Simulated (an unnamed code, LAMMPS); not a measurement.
**What do other settings change for liquid Na2CO3 at 1140 K (108 atoms)?**

Density of this cell: 1.97 g/cm³. The cell holds 108 atoms: 18 C, 54 O and 36 Na. Cell: a = 11.716 Å, b = 11.716 Å, c = 11.716 Å, α = 90.0°, β = 90.0°, γ = 90.0°. 36 Na+, 18 CO3 2- placed at random, at 1.97 g/cm³; overlaps pushed apart, then 10 ps at 1540 K with harmonic planar carbonate ions with charges +1 on C and -1 on O; Joung-Cheatham ions (J. Phys. Chem. B 112, 9020 (2008)); charges of ions scaled by 0.8. Snapshot after 20 ps at 1140 K and fixed volume.

Geometry: as built.

Reference run: Kohn-Sham DFT, PBE, PAW (set soft_2), plane waves (unnamed code), cutoff 420 eV, Γ point, fixed occupations.

```
r.m.s. force component                           : 2.716 eV/Å
pressure                                         : 6.886 GPa
gap (highest filled to lowest empty level) : 1.066 eV
SCF cycles                                       : 11
time                                             : 23 s on 8 threads of Arm Neoverse V1, shared host
```

Q: Estimate how much each variant changes the results, and its time and memory.
- cutoff 300 eV
- support functions low
- functional HSE06
- functional revPBE
- own harder PAW set (930 eV)
- k-mesh 2×2×2
- crystal.symmetry.detect = false

Each row is set against the plane-wave reference (Kohn-Sham DFT, PBE, PAW (set soft_2), plane waves; r.m.s. force component 2.72 eV/Å). Energies are set beside the reference only for runs with its functional, potentials and electron count. The program adds a Pulay correction for the finite basis to its stress, so pressure follows the cutoff otherwise than in a code without one. Times are for 8 threads of Arm Neoverse V1, shared host. The reference's time includes ELF and grids, which some other runs skip.

| run | Δ force, r.m.s. (meV/Å) | share of r.m.s. force (%) | Δ energy (meV/atom) | Δ pressure (GPa) | Δ gap (eV) | cycles | time | host memory (GiB) |
| --- | --- | --- | --- | --- | --- | --- | --- | --- |
| reference | - | - | - | - | - | 11 | 23 s | 2.3 |
| cutoff 300 eV | 113 | 4.18 | 279 | 0.486 | -0.0098 | 11 | 16 s | 1.5 |
| support functions low | 6.21 | 0.229 | -5.12 | -0.0272 | -2.0e-4 | 14 | 2.2 min | 4.5 |
| functional HSE06 | 428 | 15.7 | - | -3.00 | 1.62 | 20 | 5.2 min | 5.7 |
| functional revPBE | 86.2 | 3.17 | - | 1.98 | 0.156 | 11 | 21 s | 2.3 |
| own harder PAW set (930 eV) | 10.8 | 0.398 | - | 0.0404 | -0.0017 | 14 | 75 s | 6.9 |
| k-mesh 2×2×2 | 1.72 | 0.0632 | -0.195 | -0.0024 | 0.0024 | 11 | 3.5 min | 11 |
| crystal.symmetry.detect = false | 0.001 | 0 | - | 0 | 0 | 11 | 22 s | 2.3 |

Among the changes of functional, dispersion, potentials or spin set against this reference, functional HSE06 moves the forces most, by 428 meV/Å r.m.s. (16 %). Among numerical settings the force difference runs from 0.001 meV/Å (crystal.symmetry.detect = false) to 113 meV/Å (cutoff 300 eV). At 108 atoms the run with support functions low takes roughly 5.7 times the time of plane waves (whose run also made extra analyses, so the like-for-like ratio is larger), in 14 SCF cycles against 11. Differences between support functions and plane waves include what basis error the plane-wave run still has. The gap changes by +1.62 eV with HSE06. 

[Logs are printed without paths, hosts, clocks, repeated set-up lines and the standing remarks that a program may print on its own settings, such as how far it seeks lower states.]

[Hosts, paths, dates, database ids (printed as entryN), source tags and the programs' standing remarks are cut or masked in the printed files.]
